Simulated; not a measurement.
Wanted: a low index with the onset over 4 eV, as computed with an electronic-structure code, LDA, independent particles, without spin-orbit coupling.

Q: Which candidate fits best?
A. KI (Fm-3m)
B. LiCl (Fm-3m)
C. CdTe (F-43m)
D. HfS2 (P-3m1)
E. CsPbCl3 (Pm-3m)

A: B. LiCl: onset 5.99 eV, n(1550 nm) = 1.85, ε∞ 3.39; CsPbCl3: onset 1.77 eV, n(1550 nm) = 2.17, ε∞ 4.59; KI: onset 3.61 eV, n(1550 nm) = 1.85, ε∞ 3.39; HfS2: onset 1.83 eV, n(1550 nm) = 3.49, ε∞ 11.40/7.58; CdTe: onset 0.71 eV, n(1550 nm) = 3.31, ε∞ 9.95. Onset means α over 10⁴ cm⁻¹ along the first axis, or the direct gap if that lies higher, at a semilocal gap, which is as a rule too small; an indirect gap lets a real crystal absorb weakly lower down.

Wall times in the study that this comes from, which may hold more runs than are used here (cutoff 420 eV), on shared hosts:

| run | level | formula | atoms | k-mesh | dense mesh | hardware | wall time |
| --- | --- | --- | --- | --- | --- | --- | --- |
| SCF and bands | PBE | CsPbCl3 | 5 | 4×4×4 | – | 4 threads of Arm Neoverse V1 | 3.2 s |
| SCF and optical response | LDA | CsPbCl3 | 5 | 4×4×4 | 4×4×4 | 4 threads of Arm Neoverse V1 | 18 s |
| SCF and bands | PBE | KI | 2 | 6×6×6 | – | 4 threads of Intel Xeon Platinum 8488C (Sapphire Rapids) | 4.4 s |
| SCF and optical response | LDA | KI | 2 | 6×6×6 | 6×6×6 | 4 threads of Intel Xeon Platinum 8488C (Sapphire Rapids) | 4.3 s |
| SCF and bands | PBE | LiCl | 2 | 8×8×8 | – | 4 threads of Intel Xeon Platinum 8488C (Sapphire Rapids) | 0.45 s |
| SCF and optical response | LDA | LiCl | 2 | 8×8×8 | 10×10×10 | 4 threads of Intel Xeon Platinum 8488C (Sapphire Rapids) | 2.7 s |
| SCF and bands | LDA | HfS2 | 3 | 8×8×4 | – | 4 threads of Intel Xeon at 2.50GHz (Skylake/Cascade Lake) | 3.5 s |
| SCF and optical response | LDA | HfS2 | 3 | 8×8×4 | 9×9×4 | 4 threads of Intel Xeon at 2.50GHz (Skylake/Cascade Lake) | 77 s |
| SCF and bands | PBE | CdTe | 2 | 6×6×6 | – | 4 threads of AMD EPYC 7R43 (Zen 3) | 2.7 s |
| SCF and optical response | LDA | CdTe | 2 | 6×6×6 | 8×8×8 | 4 threads of AMD EPYC 7R43 (Zen 3) | 13 s |
